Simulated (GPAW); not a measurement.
# Optical response of HgSe

Aim: the dielectric function of HgSe, and the optical constants that follow from it.

Calculated with GPAW 26.7.0; DFT, PBE, plane-wave PAW (GPAW data sets), scalar-relativistic, RPA, optical limit.

## (1) Starting point

Symmetry: F-43m, No. 216, cubic system. The conventional cell has a = 6.078 Å, b = 6.078 Å, c = 6.078 Å, α = 90.00°, β = 90.00°, γ = 90.00°. Nearest to Hg lie 4 Se at 2.63 Å. Nearest to Se lie 4 Hg at 2.63 Å. Farther neighbours and most contacts between anions are not listed.

As a file:

```
Hg Se
1.0
     0.00000    3.03900    3.03900
     3.03900    0.00000    3.03900
     3.03900    3.03900    0.00000
Hg Se
1 1
Direct
  0.00000 0.00000 0.00000
  0.75000 0.75000 0.75000
```

## (2) Ground state

First the ground state: is it a metal or has it a gap?

This step: DFT, PBE, plane-wave PAW (GPAW data sets), scalar-relativistic, ground state (GPAW 26.7.0).

Contents of gs.py:

```python
from ase import Atoms
from ase.dft.bandgap import bandgap
from gpaw import GPAW, PW, FermiDirac

atoms = Atoms(['Hg', 'Se'],
              cell=[[0.000000000000, 3.039000000000, 3.039000000000],
                    [3.039000000000, 0.000000000000, 3.039000000000],
                    [3.039000000000, 3.039000000000, 0.000000000000]],
              scaled_positions=[[0.000000000000, 0.000000000000, 0.000000000000],
                                [0.750000000000, 0.750000000000, 0.750000000000]],
              pbc=[True, True, True])
atoms.calc = GPAW(mode=PW(400), xc='PBE', kpts={'size': (6, 6, 6), 'gamma': True},
                  occupations=FermiDirac(0.05), maxiter=150, txt='gs.txt')
print('energy (eV)', atoms.get_potential_energy())
print('Fermi level (eV)', atoms.calc.get_fermi_level())
print('valence electrons', atoms.calc.get_number_of_electrons())
print('gap (eV)', bandgap(atoms.calc, output=None)[0])
print('direct gap (eV)', bandgap(atoms.calc, direct=True, output=None)[0])
atoms.calc.write('gs.gpw')
```

The run is started by

```console
$ OMP_NUM_THREADS=1 python gs.py
```

Numbers of over 12 decimals in the logs are rounded to 6 here.

What it wrote:

```text
__  _  _
 | _ |_)|_||  |
 |__||  | ||/\| - 26.7.0

Versions:
  Python: 3.12.14
  ASE:    3.29.0
  Numpy:  2.5.5
  Scipy:  1.18.1
  Libxc:  7.0.0

Input parameters:
  mode=PW(ecut=400.0),
  kpts=MonkhorstPack(size=(6, 6, 6), gamma=True),
  maxiter=150,
  occupations=Occupations(name='fermi-dirac', width=0.05, fixmagmom=False),
  xc=XC(name='PBE')

Diagonalizing LCAO Hamiltonian
Converting LCAO to pw mode

                     Se

       Hg

Atoms  # Å, Bohr magnetons
|   | symbol |        x |        y |        z |    initial magnetic moments |
| 0 |     Hg | 0.000000 | 0.000000 | 0.000000 | ( 0.0000,  0.0000,  0.0000) |
| 1 |     Se | 4.558500 | 4.558500 | 4.558500 | ( 0.0000,  0.0000,  0.0000) |

Unit cell  # Å
| periodic |        x |        y |        z |  lengths |    angles |
|      yes | 0.000000 | 3.039000 | 3.039000 | 4.297795 | 60.000000 |
|      yes | 3.039000 | 0.000000 | 3.039000 | 4.297795 | 60.000000 |
|      yes | 3.039000 | 3.039000 | 0.000000 | 4.297795 | 60.000000 |

Number of symmetries: 24
Symmetry operations  # r_c * U_cc + t_c -> r_c
|    | kind |            matrix            |
|  0 |  E   |  1, 0, 0,  0, 1, 0,  0, 0, 1 |
|  1 |  σ   |  1, 0, 0,  0, 0, 1,  0, 1, 0 |
|  2 |  σ   |  1, 0,-1,  0, 1,-1,  0, 0,-1 |
|  3 |  C3  |  1, 0,-1,  0, 0,-1,  0, 1,-1 |
|  4 |  C3  |  1,-1, 0,  0,-1, 1,  0,-1, 0 |
|  5 |  σ   |  1,-1, 0,  0,-1, 0,  0,-1, 1 |
|  6 |  σ   |  0, 1, 0,  1, 0, 0,  0, 0, 1 |
|  7 |  C3  |  0, 1, 0,  0, 0, 1,  1, 0, 0 |
|  8 |  C2  |  0, 1,-1,  1, 0,-1,  0, 0,-1 |
|  9 |  S4  |  0, 1,-1,  0, 0,-1,  1, 0,-1 |
| 10 |  C3  |  0, 0, 1,  1, 0, 0,  0, 1, 0 |
| 11 |  σ   |  0, 0, 1,  0, 1, 0,  1, 0, 0 |
| 12 |  S4  |  0, 0,-1,  1, 0,-1,  0, 1,-1 |
| 13 |  C3  |  0, 0,-1,  0, 1,-1,  1, 0,-1 |
| 14 |  S4  |  0,-1, 1,  1,-1, 0,  0,-1, 0 |
| 15 |  C2  |  0,-1, 1,  0,-1, 0,  1,-1, 0 |
| 16 |  C3  |  0,-1, 0,  1,-1, 0,  0,-1, 1 |
| 17 |  S4  |  0,-1, 0,  0,-1, 1,  1,-1, 0 |
| 18 |  S4  | -1, 1, 0, -1, 0, 1, -1, 0, 0 |
| 19 |  C3  | -1, 1, 0, -1, 0, 0, -1, 0, 1 |
| 20 |  C3  | -1, 0, 1, -1, 1, 0, -1, 0, 0 |
| 21 |  S4  | -1, 0, 1, -1, 0, 0, -1, 1, 0 |
| 22 |  σ   | -1, 0, 0, -1, 1, 0, -1, 0, 1 |
| 23 |  C2  | -1, 0, 0, -1, 0, 1, -1, 1, 0 |

BZ-sampling:
  Number of BZ points: 216
  Number of IBZ points: 16

  Monkhorst-Pack size: [6, 6, 6]
  Monkhorst-Pack shift: [0.083333, 0.083333, 0.083333]

K-points  # in reciprocal-cell coordinates
|     |                                coordinates |     weight |
|   0 | (  0.00000000,   0.00000000,   0.00000000) | 0.00462963 |
|   1 | (  0.16666667,   0.16666667,   0.00000000) | 0.02777778 |
|   2 | (  0.16666667,   0.16666667,   0.16666667) | 0.03703704 |
|   3 | (  0.33333333,   0.16666667,   0.16666667) | 0.05555556 |
|   4 | (  0.33333333,   0.33333333,  -0.33333333) | 0.05555556 |
|   5 | (  0.33333333,   0.33333333,   0.00000000) | 0.02777778 |
|   6 | (  0.33333333,   0.33333333,   0.16666667) | 0.11111111 |
|   7 | (  0.33333333,   0.33333333,   0.33333333) | 0.03703704 |
|   8 | (  0.50000000,   0.33333333,  -0.33333333) | 0.11111111 |
|   9 | (  0.50000000,   0.33333333,  -0.16666667) | 0.05555556 |
| ... |                                            |            |
|  15 | (  0.50000000,   0.50000000,   0.50000000) | 0.01851852 |

Plane wave coefficients: 1034
Cutoff: 400.0 eV

Spin-components: 1 (collinear spins)
Bands:           16
Projectors:      11
Spin-degeneracy: 2
Datatype:        complex128

Parallelization:
  kpt:    1
  domain: 1
  band:   1

Density:
  Valence electrons: 24.0
  Components: 1
  Grid points: [20 20 20]
  Charge: 0.0  # |e|

Potential:
  Grid points: [20 20 20]

species:
  Hg:
    name:    Mercury
    id:
    Z:       80.0
    valence: 18
    core:    62
    charge:  0.0  # [|e|]
    compensation charges:
      type: gauss
      rc: 0.41  # [Å]
      lmax: 2
    cutoffs:
      filter: 2.17  # [Å]
      core: 2.06  # [Å]
    projectors
    | kind |    occ | energy [eV] | rcut [Å] |
    |   6s |  2.000 |      -6.783 |    1.307 |
    |   5p |  6.000 |     -66.572 |    1.291 |
    |   6p |  0.000 |      -1.056 |    1.291 |
    |   5d | 10.000 |      -9.891 |    1.302 |
    |    s |        |      20.429 |    1.307 |
    |    d |        |      17.320 |    1.302 |

    Using partial waves for Hg as LCAO basis

  Se:
    name:    Selenium
    id:
    Z:       34.0
    valence: 6
    core:    28
    charge:  0.0  # [|e|]
    compensation charges:
      type: gauss
      rc: 0.27  # [Å]
      lmax: 2
    cutoffs:
      filter: 1.77  # [Å]
      core: 2.67  # [Å]
    projectors
    | kind |    occ | energy [eV] | rcut [Å] |
    |   4s |  2.000 |     -17.277 |    0.847 |
    |   4p |  4.000 |      -6.512 |    1.005 |
    |    s |        |       9.935 |    0.847 |
    |    p |        |      20.699 |    1.005 |
    |    d |        |       0.000 |    0.847 |

    Using partial waves for Se as LCAO basis

Reference energy: -599259.310858  # eV

eigensolver:
  PPCG
  Converge bands: occupied
  niter=2

density mixing:
  MSR1-Mixer
  Pratt-step length: 0.05
  Maximum mixing coefficient: 0.75
  Old densities: 10
  SVD Regularization: 0.005
  Good broyden scale: 1.0
  Trust region scale: 1.0
  Backstep threshold: 4.0
  History deletion threshold: 6.0
  Fourier metric: weight=20.0, sigma=0.015

occupation numbers:
  Fermi-Dirac:
    width: 0.0500  # eV

poisson solver:
  ecut: 3200.0  # eV

xc functional:
  name: PBE with 2 nearest neighbor stencil

convergence criteria:
- Maximum [total energy] change in last 3 cyles: 0.0005 eV / valence electron
- Maximum integral of absolute [dens]ity change: 0.0001 electrons / valence electron
- Maximum integral of absolute [eigenst]ate change: 4e-08 eV^2 / valence electron
maximum number of iterations: 150

SCF iterations
|iter     |      energy | eigst |  dens |
|iter:   1||   -4.946352 | -0.15 |       |
|iter:   2||   -4.886030 | -2.23 | -1.36 |
|iter:   3||   -4.724739 | -1.67 | -1.41 |
|iter:   4||   -4.736695 | -2.61 | -1.89 |
|iter:   5||   -4.741742 | -3.17 | -2.26 |
|iter:   6||   -4.742106c| -4.47 | -3.14 |
|iter:   7||   -4.742170c| -5.00 | -3.68 |
|iter:   8||   -4.742171c| -6.33 | -4.17c|
|iter:   9||   -4.742171c| -7.37 | -4.90c|
|iter:  10||   -4.742171c| -7.60c| -5.32c|

Converged in 10 steps
SCF loop duration: 4.622 s (0.462 s/step)
Energy contributions relative to reference atoms: (reference = -599259.310858)

Energy contributions:
  Kinetic:          31.660690
  Coulomb:         -26.092598
  Zero:             -2.150083
  External:          0.000000
  Xc:               -8.159684
  Entropy:          -0.000993
  Spinorbit:         0.000000
  ----------------------------
  Free energy:      -4.742668
  Extrapolated:     -4.742171

dipole moment: (-17.496390, -17.496390, -17.496390)  # |e|*Ang

Fermi level: 4.509
Eigenvalues  # (at kpt = [0.000, 0.000, 0.000])
| band index |      eig [eV] | occ [0-2] |
|          0 |       -58.604 |     2.000 |
|        ... |               |           |
|          5 |        -2.807 |     2.000 |
|          6 |        -2.807 |     2.000 |
|          7 |        -2.089 |     2.000 |
|          8 |        -2.089 |     2.000 |
|          9 |         3.654 |     2.000 |
|         10 |         4.472 |     1.358 |
|         11 |         4.472 |     1.358 |
|         12 |         4.472 |     1.358 |
|         13 |         9.984 |     0.000 |
|         14 |         9.984 |     0.000 |
|         15 |         9.984 |     0.000 |

No gap
No difference between direct/indirect transitions

--- standard output ---
energy (eV) -4.742171
Fermi level (eV) 4.509191
valence electrons 24.0
gap (eV) 0.0
direct gap (eV) 0.0
```

Wall time 7.2 s (1 thread of Intel Xeon Platinum 8175M at 2.50GHz (Skylake/Cascade Lake), shared host); peak memory 0.14 GiB.

Read-outs, printed or worked out from the files:

```
energy       : -4.742 eV
Fermi energy : 4.509 eV
electrons    : 24
```

There are states at the Fermi level within the smearing, so the occupations stay smeared and the carriers get a Drude term.

## (3) Bands for the response

At the fixed density, many empty bands are solved on the mesh of the response, since the spectrum sums over them.

This step: DFT, PBE, plane-wave PAW (GPAW data sets), scalar-relativistic, bands at fixed density (GPAW 26.7.0).

Contents of nscf.py:

```python
from ase.dft.bandgap import bandgap
from gpaw import GPAW, FermiDirac

calc = GPAW('gs.gpw').fixed_density(kpts={'size': (12, 12, 12), 'gamma': True}, nbands=47, convergence={'bands': 41},
                                    occupations=FermiDirac(0.05), txt='nscf.txt')
print('gap (eV)', bandgap(calc, output=None)[0])
print('direct gap (eV)', bandgap(calc, direct=True, output=None)[0])
print('top band over the Fermi level (eV)', min(calc.get_eigenvalues(kpt=k)[40] for k in range(len(calc.get_ibz_k_points()))) - calc.get_fermi_level())
calc.write('full.gpw', mode='all')
```

The run is started by

```console
$ OMP_NUM_THREADS=1 python nscf.py
```

What it wrote:

```text
Diagonalizing LCAO Hamiltonian
Converting LCAO to pw mode
convergence criteria:
- Maximum integral of absolute [eigenst]ate change: 4e-08 eV^2 / valence electron
maximum number of iterations: 150

SCF iterations
|iter     |      energy | eigst |  dens |
|iter:   1||             | +3.42 |       |
|iter:   2||             | +2.07 |       |
|iter:   3||             | +1.07 |       |
|iter:   4||             | -0.06 |       |
|iter:   5||             | -1.08 |       |
|iter:   6||             | -2.05 |       |
|iter:   7||             | -2.94 |       |
|iter:   8||             | -3.85 |       |
|iter:   9||             | -4.73 |       |
|iter:  10||             | -5.59 |       |
|iter:  11||             | -6.39 |       |
|iter:  12||             | -7.06 |       |
|iter:  13||             | -7.68c|       |
SCF steps: 13
  __  _  _
 | _ |_)|_||  |
 |__||  | ||/\| - 26.7.0

Versions:
  Python: 3.12.14
  ASE:    3.29.0
  Numpy:  2.5.5
  Scipy:  1.18.1
  Libxc:  7.0.0

Input parameters:
  mode=PW(ecut=400.0),
  convergence={'bands': 41},
  gpts=array([20, 20, 20]),
  kpts=MonkhorstPack(size=(12, 12, 12), gamma=True),
  maxiter=150,
  nbands=47,
  occupations=Occupations(name='fermi-dirac', width=0.05, fixmagmom=False),
  parallel={},
  xc=XC(name='PBE')

--- standard output ---
gap (eV) 0.0
direct gap (eV) 0.0
top band over the Fermi level (eV) 31.928241
```

Run time: 56 s. Hardware: 1 thread; peak memory 0.21 GiB.

(Part 1 of 2 ends here.)

[Machine, clock and banner lines and Python warnings are left out of the logs.]

[Logs are printed without paths, hosts, clocks, repeated set-up lines and the standing remarks that a program may print on its own settings, such as how far it seeks lower states.]

[Hosts, paths, dates, database ids (printed as entryN), source tags and the programs' standing remarks are cut or masked in the printed files.]
